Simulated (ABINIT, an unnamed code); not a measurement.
# Quasiparticle gap of AlP (P6_3mc) in ABINIT, part 3 of 3

Aim: the G0W0 gap of AlP (P6_3mc) on LDA, step by step.

ABINIT 10.8.3.22 (patched build); LDA and many-body steps on it, plane waves. Known limits of the many-body steps: not at the basis limit; coarse k mesh.

So far. Step 3 (Bands along the symmetry lines): The gap is 1.808 eV, as in the run before at this level. Step 4 (Empty states on the mesh, 3×3×2 mesh, 70 bands): On this mesh the gap is 2.102 eV. The earlier step found 1.808 eV, so this mesh misses an edge.

**5. Screening, 3×3×2 mesh, 64 bands, screening to 98 eV**

The RPA dielectric matrix is built and inverted for each q.

This step: RPA screening on LDA, plane waves, norm-conserving pseudopotentials.

The input, run.abi:

```
acell 3*1.0 Angstrom
rprim 
  3.863482788917 0.000000000021 0.000000000000
  -1.931741394477 3.345874242275 0.000000000000
  0.000000000000 0.000000000000 6.341443150000
ntypat 2
znucl 13 15
natom 4
typat 1 1 2 2
xred 
  0.333333333333 0.666666666667 0.000069000000
  0.666666666667 0.333333333333 0.500069000000
  0.333333333333 0.666666666667 0.374931000000
  0.666666666667 0.333333333333 0.874931000000
pp_dirpath "pseudos"
pseudos "Al.upf, P.upf"
ecut 18
ngkpt 3 3 2
nshiftk 1
shiftk 0 0 0
kptopt 1
chksymbreak 0
istwfk *1
occopt 1
irdwfk 1
optdriver 3
nband 64
ecuteps 3.6
inclvkb 2
awtr 1
symchi 1
indata_prefix "in"
outdata_prefix "out"
tmpdata_prefix "tmp"
```

Command:

```console
$ abinit run.abi > log
```

Numbers of over 12 decimals in the logs are rounded to 6 here.

Log:

```text
.Version 10.8.3.22 of ABINIT. v10.8.2 released Aug 2026.

 Symmetries : space group P6_3 m c (#186); Bravais hP (primitive hexag.)
[... echo of the input left out ...]
== DATASET  1 ==================================================================
-   mpi_nproc: 1, omp_nthreads: -1 (-1 if OMP is not activated)

--- !DatasetInfo
iteration_state: {dtset: 1, }
dimensions: {natom: 4, nkpt: 6, mband: 64, nsppol: 1, nspinor: 1, nspden: 1, mpw: 2040, }
cutoff_energies: {ecut:  18.0, pawecutdg:  -1.0, }
electrons: {nelect:   1.60000000E+01, charge:   0.00000000E+00, occopt:   1.00000000E+00, tsmear:   1.00000000E-02, }

 SCREENING: Calculation of the susceptibility and dielectric matrices

 Based on a program developped by R.W. Godby, V. Olevano, G. Onida, and L. Reining.
 Incorporated in ABINIT by V. Olevano, G.-M. Rignanese, and M. Torrent.
.Using double precision arithmetic ; gwpc =  8

[... cell and pseudopotentials left out ...]
--------------------------------------------------------------------------------

 ==== K-mesh for the wavefunctions ====
 Number of points in the irreducible wedge :     6
[... list of points left out ...]
 Together with 12 symmetry operations and time-reversal symmetry
 yields    18 points in the full Brillouin Zone.

 ==== Q-mesh for the screening function ====
 Number of points in the irreducible wedge :     6
[... list of points left out ...]
 Together with 12 symmetry operations and time-reversal symmetry
 yields    18 points in the full Brillouin Zone.

 setmesh: FFT mesh size selected  =    18x   18x   36
          total number of points  =        11664

 vcoul_init : cutoff-mode = AUXILIARY_FUNCTION
 q-points for optical limit:   1
     1)      0.000010    0.000020    0.000030

- screening: taking advantage of time-reversal symmetry
- Maximum band index for partially occupied states nbvw = 8
- Remaining bands to be divided among processors   nbcw = 56
- Number of bands treated by each node ~56

 Number of electrons calculated from density =   16.0000; Expected =   16.0000
 average of density, n =  0.028923
 r_s =    2.0209
 omega_plasma =   16.4051 [eV]

 calculating chi0 at frequencies [eV] :
  1    0.000000E+00    0.000000E+00
  2    0.000000E+00    1.640510E+01

--------------------------------------------------------------------------------
  q-point number  1        q = ( 0.000000, 0.000000, 0.000000) [r.l.u.]
--------------------------------------------------------------------------------
[... chi0 elements left out ...]
 For q-point:  0.000010 0.000020 0.000030
  dielectric constant =  11.8326
  dielectric constant without local fields =  13.5556

  Average fulfillment of the sum rule on Im[epsilon] for q-point    1 :     70.55  [%]
[... wings left out ...]
  q-point number  2        q = ( 0.333333, 0.000000, 0.000000) [r.l.u.]
--------------------------------------------------------------------------------
[... chi0 elements left out ...]
  Average fulfillment of the sum rule on Im[epsilon] for q-point    2 :     76.42  [%]

 [... 4 further q-points ...]
```

Numbers from this step:

| Property | Result |
| --- | --- |
| ε∞ with local fields, on this mesh, along the program's q direction | 11.83 |
| the same without local fields | 13.56 |
| plasma frequency | 16.41 eV |
| plane waves in the screening matrix | 185 |

Local fields lower ε∞ by 13 %. On a Γ-centred mesh this coarse the value itself is usually too large, while a short band sum pulls it down.

**6. Self-energy, 3×3×2 mesh, 64 bands, screening to 98 eV**

The self-energy is evaluated for the states that the input lists, and the levels follow from it, in one-shot runs by the linearised quasiparticle equation.

This step: G0W0 on LDA, plane waves, norm-conserving pseudopotentials.

Edit run.abi of step 5 so:

```diff
@@ -25,8 +25,17 @@
 irdwfk 1
-optdriver 3
+optdriver 4
 nband 64
+gwcalctyp 0
+ecutsigx 18
+symsigma 1
+nkptgw 2
+kptgw 
+  0.0000000000 0.0000000000 0.0000000000
+  0.3333333333 0.3333333333 0.0000000000
+bdgw 
+  7 10
+  6 11
 ecuteps 3.6
-inclvkb 2
-awtr 1
-symchi 1
+irdscr 1
+ppmodel 1
 indata_prefix "in"
```

Command:

```console
$ abinit run.abi > log
```

Log:

```text
.Version 10.8.3.22 of ABINIT. v10.8.2 released Aug 2026.

 Symmetries : space group P6_3 m c (#186); Bravais hP (primitive hexag.)
[... echo of the input left out ...]
== DATASET  1 ==================================================================
-   mpi_nproc: 1, omp_nthreads: -1 (-1 if OMP is not activated)

--- !DatasetInfo
iteration_state: {dtset: 1, }
dimensions: {natom: 4, nkpt: 6, mband: 64, nsppol: 1, nspinor: 1, nspden: 1, mpw: 2040, }
cutoff_energies: {ecut:  18.0, pawecutdg:  -1.0, }
electrons: {nelect:   1.60000000E+01, charge:   0.00000000E+00, occopt:   1.00000000E+00, tsmear:   1.00000000E-02, }

 SIGMA: Calculation of the GW corrections

 Based on a program developped by R.W. Godby, V. Olevano, G. Onida, and L. Reining.
 Incorporated in ABINIT by V. Olevano, G.-M. Rignanese, and M. Torrent.
.Using double precision arithmetic ; gwpc =  8

[... cell and pseudopotentials left out ...]
--------------------------------------------------------------------------------

 ==== K-mesh for the wavefunctions ====
 Number of points in the irreducible wedge :     6
[... list of points left out ...]
 Together with 12 symmetry operations and time-reversal symmetry
 yields    18 points in the full Brillouin Zone.

 ==== Q-mesh for screening function ====
 Number of points in the irreducible wedge :     6
[... list of points left out ...]
 Together with 12 symmetry operations and time-reversal symmetry
 yields    18 points in the full Brillouin Zone.

 vcoul_init : cutoff-mode = AUXILIARY_FUNCTION
 q-points for optical limit:   1
     1)      0.000010    0.000020    0.000030
 setmesh: FFT mesh size selected  =    27x   27x   48
          total number of points  =        34992

 Number of electrons calculated from density =   16.0000; Expected =   16.0000
 average of density, n =  0.028923
 r_s =    2.0209
 omega_plasma =   16.4051 [eV]

 === KS Band Gaps ===
  >>>> For spin  1
   Minimum direct gap =   2.2566 [eV], located at k-point      :   0.0000  0.0000  0.0000
   Fundamental gap    =   2.1020 [eV], Top of valence bands at :   0.0000  0.0000  0.0000
                                       Bottom of conduction at :   0.3333  0.3333  0.0000
 SIGMA fundamental parameters:
 PLASMON POLE MODEL  1
 number of plane-waves for SigmaX                 1985
 number of plane-waves for SigmaC and W            185
 number of plane-waves for wavefunctions          1985
 number of bands                                    64
 number of independent spin polarizations            1
 number of spinorial components                      1
 number of k-points in IBZ                           6
 number of q-points in IBZ                           6
 number of symmetry operations                      12
 number of k-points in BZ                           18
 number of q-points in BZ                           18
 number of frequencies for dSigma/dE                 9
 frequency step for dSigma/dE [eV]                0.25
 number of omega for Sigma on real axis              0
 max omega for Sigma on real axis  [eV]           0.00
 zcut for avoiding poles [eV]                     0.10

 EPSILON^-1 parameters (SCR file):
 dimension of the eps^-1 matrix on file            185
 dimension of the eps^-1 matrix used               185
 number of plane-waves for wavefunctions          1985
 number of bands                                    64
 number of q-points in IBZ                           6
 number of frequencies                               2
 number of real frequencies                          1
 number of imag frequencies                          1

 matrix elements of self-energy operator (all in [eV])

 Perturbative Calculation

--- !SelfEnergy_ee
iteration_state: {dtset: 1, }
kpoint     : [   0.000,    0.000,    0.000, ]
spin       : 1
KS_gap     :    2.257
QP_gap     :    3.168
Delta_QP_KS:    0.911
data: !SigmaeeData |
     Band     E0 <VxcDFT>   SigX SigC(E0)      Z dSigC/dE  Sig(E)    E-E0       E
        7   4.125 -11.863 -14.118   1.923   0.770  -0.299 -12.119  -0.256   3.869
        8   4.125 -11.863 -14.118   1.923   0.770  -0.299 -12.119  -0.256   3.869
        9   6.382  -9.607  -5.102  -3.672   0.787  -0.271  -8.952   0.655   7.037
       10   7.173 -10.176  -5.506  -3.859   0.783  -0.277  -9.540   0.635   7.809

--- !SelfEnergy_ee
iteration_state: {dtset: 1, }
kpoint     : [   0.333,    0.333,    0.000, ]
spin       : 1
KS_gap     :    4.560
QP_gap     :    5.430
Delta_QP_KS:    0.871
data: !SigmaeeData |
     Band     E0 <VxcDFT>   SigX SigC(E0)      Z dSigC/dE  Sig(E)    E-E0       E
        6   1.501 -10.566 -13.352   2.353   0.758  -0.319 -10.894  -0.329   1.172
        7   1.501 -10.566 -13.352   2.353   0.758  -0.319 -10.894  -0.329   1.172
        8   1.667 -10.640 -13.428   2.312   0.759  -0.318 -11.001  -0.361   1.306
        9   6.227  -8.291  -4.201  -3.453   0.799  -0.252  -7.781   0.509   6.737
       10  10.133 -10.702  -5.455  -4.289   0.766  -0.306  -9.969   0.733  10.866
       11  10.133 -10.702  -5.455  -4.289   0.766  -0.306  -9.969   0.733  10.866

== END DATASET(S) ==============================================================
================================================================================

 -outvars: echo values of variables after computation  --------
           etotal      0.0000000000E+00
            nband          64
             nkpt           6
          spgroup         186
 [... the other variables as echoed above ...]

 Calculation completed.
```

This step gave:

```yaml
g0w0_gap_on_the_points_computed: 2.868 eV
starting_gap_on_the_mesh: 2.102 eV
k_of_the_valence_top: 0, 0, 0
k_of_the_conduction_bottom: 0.3333, 0.3333, 0
z_at_the_valence_top: 0.77
z_at_the_conduction_bottom: 0.799
least_direct_g0w0_gap_on_the_computed_points: 3.168 eV
```

The gap on the mesh goes from 2.10 eV to 2.87 eV, a correction of +0.77 eV. The start differs from the 1.81 eV found before because the two sample other k points.

Limits: finite bands, cutoff and mesh; coarse k mesh. v1 is the top filled band, c1 the lowest empty one. The levels before and after the correction (eV, zero at the valence-band top of each column):

```
           conduction bottom  valence top
Kohn-Sham               2.10         0.00
     G0W0               2.87         0.00
```

```
                           level  energy (eV)
Kohn-Sham                Γ v2-v1        0.000
Kohn-Sham                   Γ c1        2.257
Kohn-Sham                   Γ c2        3.048
Kohn-Sham  (0.333 0.333 0) v3-v2       -2.624
Kohn-Sham     (0.333 0.333 0) v1       -2.458
Kohn-Sham     (0.333 0.333 0) c1        2.102
Kohn-Sham  (0.333 0.333 0) c2-c3        6.008
     G0W0                Γ v2-v1        0.000
     G0W0                   Γ c1        3.168
     G0W0                   Γ c2        3.940
     G0W0  (0.333 0.333 0) v3-v2       -2.697
     G0W0     (0.333 0.333 0) v1       -2.563
     G0W0     (0.333 0.333 0) c1        2.868
     G0W0  (0.333 0.333 0) c2-c3        6.997
```

**8. What came out**

| Property | Result |
| --- | --- |
| LDA gap | 1.81 eV, indirect |
| G0W0 gap on the mesh | 2.87 eV |
| G0W0 gap over the zone (rigid shift) | 2.57 eV |
| GW settings | 3×3×2 mesh, 64 bands, screening to 98 eV, Godby-Needs plasmon pole |
| known limits | not at the basis limit; coarse k mesh |

**Reading.** G0W0 moves the gap on the mesh from 2.10 eV to 2.87 eV (+0.77 eV), with Z of 0.77 and 0.80 at the edges. The mesh misses the band edges by 0.29 eV in all; a rigid shift gives 2.57 eV for the zone. Local fields lower the RPA ε∞ on this mesh from 13.56 to 11.83; a Γ-centred mesh this coarse tends to raise both, most where the direct gap is narrow, while a short band sum lowers them. Only 2 of the mesh's irreducible points were corrected, so a valley elsewhere could overtake. The dearest step here is «bands along the symmetry lines». Bands and cutoff are finite, so the gap is not at the basis limit. The miss can reach some tenths of an eV and take either sign; the mesh is an error of its own. In the G0W0 run levels were corrected at 2 k points alone, so a gap called «on the mesh» is the least over those, and an edge elsewhere would be missed. A denser mesh or path gives a starting gap of 1.81 eV: the GW mesh misses a band edge, so its gaps are not the fundamental one. The 3×3×2 mesh is coarse for this cell, which bears on the long-range parts of exchange and screening.

[Paths, hosts, dates, memory and timing lines, banners, echoed tables and standing remarks are left out of the program output.]

[Logs are printed without paths, hosts, clocks, repeated set-up lines and the standing remarks that a program may print on its own settings, such as how far it seeks lower states.]

[Runs of the session that timed out or met a known fault of the program may be left out.]

[Hosts, paths, dates, database ids (printed as entryN), source tags and the programs' standing remarks are cut or masked in the printed files.]

[G0W0 gaps are taken among the corrected bands and points alone; a level outside them can change the order at an edge.]

[Where the unnamed code stands beside ABINIT at settings called matched, ABINIT's density can come from a denser mesh and the files from another edition; pairs whose starting gaps differed by over 0.03 eV were left out, so agreement reads better than it is.]
